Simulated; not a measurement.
# Charge state +1 of Se_N in AlN (F-43m), part 2 of 2

Aim: the structure, spin and electronic states of Se_N in AlN (F-43m) with charge +1. The model is a cell of 54 host atoms with 1 N taken out and 1 Se put in.

Plane-wave PAW DFT, r2SCAN; relaxation and single points of a defect supercell at fixed charge in a uniform background.

So far: The starting structure; Relaxation, r2SCAN.

### Step 3. Single point

Level of this step: plane-wave PAW DFT, r2SCAN; single point of a charged defect supercell on the structure relaxed with r2SCAN; PAW set soft_1.

Defect states can disperse in a cell of this size, so the energy is taken again at a 2×2×2 shifted mesh, on the relaxed structure. This run also reports how far each state near the gap is spread.

The sampling is now a 2×2×2 shifted mesh.

qp1.point/input.yaml reads:

```yaml
crystal:
  checkpoint: "../qp1.relax.run"
  host: checkpoint
total_charge: 1
basis:
  ecutwfc: 500
  xc_grid: 2
hamiltonian:
  xc: r2scan
  pseudopotentials: { kind: paw, paw: { folder: soft_1 } }
kpoints:
  mp_grid: { grid: [2, 2, 2], shift: [0.5, 0.5, 0.5] }
scf:
  occupations: { method: fermi_dirac, width: 0.01 }
  max_iter: 60
output:
  forces: true
  eigenvalues: true
  charged_corrections:
    epsilon: 4.64
    static_epsilon: 8.51
    defect_position: [0.416667, 0.416667, 0.416667]
  eigenstates: { localisation: true }
  populations: true
  band_densities: [{ bands: [v1, v1] }, { bands: [c1, c1] }]
  write_density: true
  write_potential: true
  volumetric_format: npy
  elf: true
checkpoint:
  read: "../qp1.relax.run"
  write: "../qp1.point.run"
  compress: false
  write_wavefunctions: false
  write_every: 100000
```

Command:

```console
$ dft run input.yaml --threads 4 --pin off --max-ram 7536MiB --backend cpu --events-out ev --progress --plain --runs-dir out
```

Numbers of over 12 decimals in the logs are rounded to 6 here.

The log of the run:

```text
[...]
Warning: at least one further symmetry operation maps every atom of the structure, as the run holds it, onto an atom to within 3.60e-5 (fractional), and is not used: no operation is sought that the atoms, as the run holds them, miss by more than 2.00e-5, [...]
crystal.checkpoint: the structure is that of <dir>, a `relax` run, at its step 8: its result, under r2scan at a charge of 1 e; 54 atoms read, 0 with a starting moment; crystal.structure_sha256 for this input is
[...]
Crystal: 54 atoms, lattice volume = 563.102 Å³
Basis set: ecut = 500 eV, 14331 PW (Γ), exchange–correlation on 144×144×144 points (8 copies of the dense FFT grid, shifted against one another)
Bands: 167, of which v1, the nominal top of the filled ones, is band 113 counted from 1 (112 counted from 0)
Symmetry: 1 space group operations
[...]
k-points: 4 of 8 (time reversal used)
[...]
SCF iter   7: F=-30166.325162 eV  HF=-30166.325162 eV  |F-HF|=1.85e-8  |Δ(HF+E_count)|=   5.99e-8  Δρ=1.90e-6  dr2=1.99e-8  dr2_τ=2.17e-9  ethr=4.42e-11  ⟨swp⟩=19.8  Hψ=5600  notcnv=0
SCF 1 converged in 7 iterations: F = -30166.325162 eV  dr2 = 1.99e-8
[...]
SCF converged after 7 iterations
Free energy (F): -30166.325162 eV
[...]
Internal energy: -30166.325162 eV  (E = F + TS)
E sigma→0 (E₀):  -30166.325162 eV
Fermi energy:    9.164428 eV
[...]
--- Forces (eV/Å), atoms counted from 1 ---
  atom   1  Al     0.03050696     0.03066395     0.03012626
  atom   2  N     -0.02415778    -0.02450501    -0.02541564
  [... 13 atoms left out ...]
  atom  16  N     -0.03674676    -0.03869818    -0.09799342
  [... 10 atoms left out ...]
  atom  27  Al     0.02881330     0.02865869     0.02824638
  atom  28  Se    -0.01131740    -0.01149388    -0.01182668
  atom  29  Al     0.06076258     0.05995724     0.02595867
  [... 2 atoms left out ...]
  atom  32  N     -0.09756104    -0.03904420    -0.03523909
  atom  33  Al     0.06126940     0.02512407     0.06182949
  atom  34  N     -0.04283658    -0.01603723    -0.04232209
  [... 9 atoms left out ...]
  atom  44  N     -0.03908635    -0.09703168    -0.03560645
  atom  45  Al     0.02640789     0.06074040     0.06091980
  atom  46  N     -0.01674426    -0.04307747    -0.04265921
  [... 8 atoms left out ...]
  max |Σ_I F_I| component: 2.98e-3 eV/Å
--- Charged-cell corrections in eV (Makov–Payne, q = +1.000 e, ε = 4.640 of the electrons, 8.510 with the ions) ---
[...]
E_corr1          = +0.542727  (monopole, q²α_M/2εL)
  F Makov-Payne    = n/a  (the rows are of the electrons' constant alone; dft place-levels tells what screens the charge)
[...]
--- Band table (eV) ---
[...]
[... further k-points left out ...]
--- Löwdin populations: 54 sites ---
  site symbol       q [e]
     0     Al      1.8772
     1      N      6.0290
  [... 13 atoms left out ...]
    15      N      6.0496
  [... 10 atoms left out ...]
    26     Al      1.9697
    27     Se     16.1335
    28     Al      1.9709
  [... 2 atoms left out ...]
    31      N      6.0496
    32     Al      1.9709
    33      N      6.0490
  [... 9 atoms left out ...]
    43      N      6.0496
    44     Al      1.9709
    45      N      6.0490
  [... 8 atoms left out ...]
  spilling = 0.007655 (of n_electrons = 226.000000)
--- Band densities, each state counted as filled ---
  window                                       electrons  max residual (eV)  cut levels
  bands: [v1, v1]                               2.000000            6.7e-10           1
  bands: [c1, c1]                               2.000000             2.0e-4           0
```

The job ended after 46 s (4 threads of Arm Neoverse V1, shared host; peak memory 2.6 GiB).

The column dr2 measures how far the density is from self-consistency, as an energy; F and HF (Harris–Foulkes) agree once it is small.

Under r2SCAN at a 2×2×2 shifted mesh the largest force component on this structure is 0.10 eV/Å.

States next to the filling edge at the first k-point, on the run's own zero (eigenstates.tsv). The participation number counts the atoms that a state is spread over, of 54; bands count from 0.

| spin | band | energy (eV) | occupation | participation | largest share on | share |
| --- | --- | --- | --- | --- | --- | --- |
| both | 107 | 6.674 | 2.00 | 27.9 | N18 | 0.09 |
| both | 108 | 6.796 | 2.00 | 14.1 | Se28 | 0.19 |
| both | 109 | 6.883 | 2.00 | 23.2 | N52 | 0.08 |
| both | 110 | 6.883 | 2.00 | 23.2 | N36 | 0.08 |
| both | 111 | 7.133 | 2.00 | 12.4 | Se28 | 0.18 |
| both | 112 | 7.133 | 2.00 | 12.4 | Se28 | 0.18 |
| both | 113 | 11.715 | 0.00 | 39.2 | Al27 | 0.06 |
| both | 114 | 11.953 | 0.00 | 41.9 | Al45 | 0.06 |
| both | 115 | 11.953 | 0.00 | 41.9 | Al29 | 0.05 |
| both | 116 | 12.341 | 0.00 | 42.9 | Al27 | 0.06 |
| both | 117 | 12.747 | 0.00 | 40.5 | Al33 | 0.06 |

Under r2SCAN at the first k-point of a 2×2×2 shifted mesh, the highest filled state is spread over 12 of 54 atoms, and the lowest empty one, 4.58 eV above it, is spread over 39 of 54 atoms.

Valence electrons by atom (Löwdin), nearest atoms first, with the excess over far atoms of the same element, which can also hold differences between inequivalent host sites (the log counts sites from 0):

| atom | distance from the centre (Å) | electrons | excess |
| --- | --- | --- | --- |
| Se28 | 0.01 | 16.134 | - |
| Al33 | 2.23 | 1.971 | 0.087 |
| Al45 | 2.23 | 1.971 | 0.087 |
| Al29 | 2.23 | 1.971 | 0.087 |
| Al27 | 2.24 | 1.970 | 0.086 |
| N32 | 3.13 | 6.050 | 0.012 |
| N16 | 3.13 | 6.050 | 0.012 |
| N34 | 3.13 | 6.049 | 0.011 |

Smooth density of the highest filled band in the ac plane at fractional y = 0.417, through the centre, with atoms of N and Se within 0.45 Å of it.

Values in units of 1e-2 Å⁻³, 13 rows by 16 columns, each cell a mean:
```
 0.2  0.1  0.2  0.2  0.1  0.1  0.2  0.5  0.3  0.0  0.0  0.1  0.6  1.6  0.7  0.2
 2.8  0.7  0.0  0.0  0.1  0.8  0.9  0.2  0.0  0.0  0.3  0.4  0.1  0.1  0.1  1.3
 9.5  4.6  0.5  0.1  0.1  0.8  3.4  1.0  0.1  0.1  0.5  2.0  0.7  0.1  0.1  1.4
 0.8  6.6  7.5  1.2  0.2  0.2  2.1  2.8  0.4  0.0  0.1  0.6  2.0  1.0  0.1  0.1
 0.1  1.0  2.4  0.8  0.2  0.3  0.3  0.9  0.5  0.1  0.0  0.1  0.4  0.5  0.2  0.0
 0.1  0.1  0.1  0.2  1.5  3.2  1.6  0.2  0.0  0.1  0.2  0.1  0.0  0.0  0.0  0.1
 1.5  0.4  0.1  0.2  2.1  6.0  3.8  1.1  0.3  0.1  0.8  1.7  0.4  0.2  0.1  0.5
 2.3  2.1  2.0  0.2  0.6  2.2 -0.7  1.2  2.7  0.6  0.5  3.1  2.8  2.1  0.3  0.3
 0.2  0.4  1.2  0.5  0.1  0.3  1.4  4.6  5.7  2.1  0.2  0.3  0.5  1.3  0.6  0.1
 0.1  0.0  0.1  0.1  0.1  0.1  0.3  1.1  1.7  0.8  0.2  0.3  0.1  0.1  0.1  0.1
 0.8  0.4  0.0  0.0  0.2  0.8  0.9  0.2  0.1  0.1  1.6  3.5  0.8  0.0  0.0  0.2
 1.4  1.6  0.5  0.1  0.0  0.6  2.6  0.8  0.1  0.1  1.7  9.4  3.9  1.0  0.1  0.1
 0.1  1.0  1.6  0.4  0.1  0.2  1.6  2.5  0.4  0.1  0.1  0.5  7.8  6.7  1.2  0.1
```
Columns run along a (9.3 Å), rows up along c (9.3 Å). Atoms in or near the plane, at fractional coordinates: N at (0.08, 0.08), N at (0.08, 0.42), N at (0.08, 0.75), N at (0.42, 0.08), Se at (0.42, 0.42), N at (0.42, 0.75), N at (0.75, 0.08), N at (0.75, 0.42), N at (0.75, 0.75).

Smooth density of the lowest empty band in the ac plane at fractional y = 0.417, through the centre, with atoms of N and Se within 0.45 Å of it.

Ten steps, logarithmic in the rise over the least value, from '_' (0.05 × 1e-2 Å⁻³) to '@' (1.92 × 1e-2 Å⁻³), each cell a mean:
```
****==::::++****++==--::..--++######**--__..::==++**
++++======++**++++==::..__::==++****++==::....--==++
==----++******++----::..__::--======------::::::----
====::--++****==::==++--__..::--------====----::..::
++####==--++**==::**%%##--__..::--++**####==--::..__
==**%%%%==--==----##@@%%++::::--::==##%%%%**------::
==++##%%**======--**%%##++--==++==::++%%%%**::--++++
**====++**++++++++==++++==--++##**++--++**++::==****
##**--..--==++++++==--::..--++######++::------++**##
##**==::..--========::....::==**####**==::::--==**##
**++==--::::::------::....::--++++**++--::::::--==++
====--......::::--------::::::::----==--____..::::--
++++++==........------==--::......--++++++::______..
**##%%##++::....::------==--....::==##%%%%**--....::
++##@@%%##==------==--------::::--==##%%%%##==------
====****++==========----------========++**++----====
++--::::----==++++==--::::----==++++==::::::--==++++
++====++++**++++++==--....::--==++++==--==++++++****
**++==++**##**++====--......::--==++==--++******++**
**##++--++****++--++**--....::::--++**==--++****====
**%%%%**::++**==--##%%**--..::::..==##%%++::++++==..
##@@@@@@++--==--::##@@%%++::====----**%%%%++::======
##@@@@@@##++====::++%%##++==++****====**##**----++**
######********++====++**++==**####**++--==++====++**
```
Columns run along a (9.3 Å), rows up along c (9.3 Å). Atoms in or near the plane, at fractional coordinates: N at (0.08, 0.08), N at (0.08, 0.42), N at (0.08, 0.75), N at (0.42, 0.08), Se at (0.42, 0.42), N at (0.42, 0.75), N at (0.75, 0.08), N at (0.75, 0.42), N at (0.75, 0.75).

Valence density in the ac plane at fractional y = 0.417, through the centre, with atoms of N and Se within 0.45 Å of it. It is the smooth field of the valence electrons, not physical close to the nuclei.

Ten steps, logarithmic in the rise over the least value, from '0' (0 e/Å³) to '9' (32 e/Å³), each cell a mean:
```
01111100001121100001121100
00000000000000000000000000
11000000111000001111000001
33210001233210001232100001
44431001244421001344310002
35542100245542001245531001
24543100124543100234542101
12332100012332100123332100
01111100001111100001111100
00000000110000000000000000
11000001121100000111000001
23210001233210001232100001
34421001257631001244320002
35542001269962101245531001
24543101237973210134542101
12333100123543210013332100
01111100011222110001111100
00000000000000000000000000
11000000111000000111000001
23210001222100001222100001
34431001244320001244310001
35542100245542001245531001
24553100134543100134542101
12333210013432100023432100
```
Columns run along a (9.3 Å), rows up along c (9.3 Å). Atoms in or near the plane, at fractional coordinates: N at (0.08, 0.08), N at (0.08, 0.42), N at (0.08, 0.75), N at (0.42, 0.08), Se at (0.42, 0.42), N at (0.42, 0.75), N at (0.75, 0.08), N at (0.75, 0.42), N at (0.75, 0.75).

From the caveats of place-levels on the r2SCAN run of this state at a 2×2×2 shifted mesh, each cut to its opening words:

- charge +1: it parts from the run at its places by a charge that spreads by about 2.3 Å along one vector (1.3 Å or more is wide), by its potential at epsilon 4.64, taken [...]

### Step 4. Results

```yaml
charge: +1
total_moment: none, the run has no spin polarisation
energy_gained_in_the_first_finished_relaxation_of_this_state_as_set_up: 9.01 eV, from the randomly displaced start
largest_displacement_from_the_ideal_sites: 0.35 Å
neighbours_of_se28: Al 2.23, Al 2.23, Al 2.23, Al 2.24, N 3.13, N 3.13, N 3.13, N 3.13, N 3.13, N 3.13, N 3.13, N 3.13, N 3.13, N 3.14 Å
move_of_se28_off_its_site: 0.00 Å
highest_filled_state_at_the_first_k_point: spread over 12 of 54 atoms
lowest_empty_state_at_the_first_k_point: 4.58 eV above it, spread over 39 of 54 atoms
```

At charge +1 the cell relaxes by 9.01 eV from its start (a figure that depends in part on that start) in its first finished relaxation; after the last one (r2SCAN) atoms stand up to 0.35 Å from the ideal sites; at the first k-point the highest filled state is spread over 12 of 54 atoms and the lowest empty one lies 4.58 eV above it. place-levels (r2SCAN) holds charge +1 at 0 μB, and puts (+1/0) at 3.76 eV above the valence top, with a gap of 3.92 eV. The energy fell by 9.011 eV from the randomly displaced start; against the sites as typed, Al27 ends farthest off, by 0.35 Å, once the mean shift is taken out. Against a neutral run at the same places, place-levels reads the difference in charge as wide (2.32 Å where it is widest against the cell, wide from 1.31 Å); the carrier so read can be that of either run. Limits: r2SCAN makes the gap too small and tends to spread out bound carriers.

[Logs are printed without paths, hosts, clocks, repeated set-up lines and the standing remarks that a program may print on its own settings, such as how far it seeks lower states.]

[Hosts, paths, dates, database ids (printed as entryN), source tags and the programs' standing remarks are cut or masked in the printed files.]

[A defect's name tells the site on which it was built; relaxed atoms can leave that site.]

[For some hosts the program warned that the k-mesh of the response run may be too coarse for force constants and the static dielectric constant; such warnings are not shown here.]
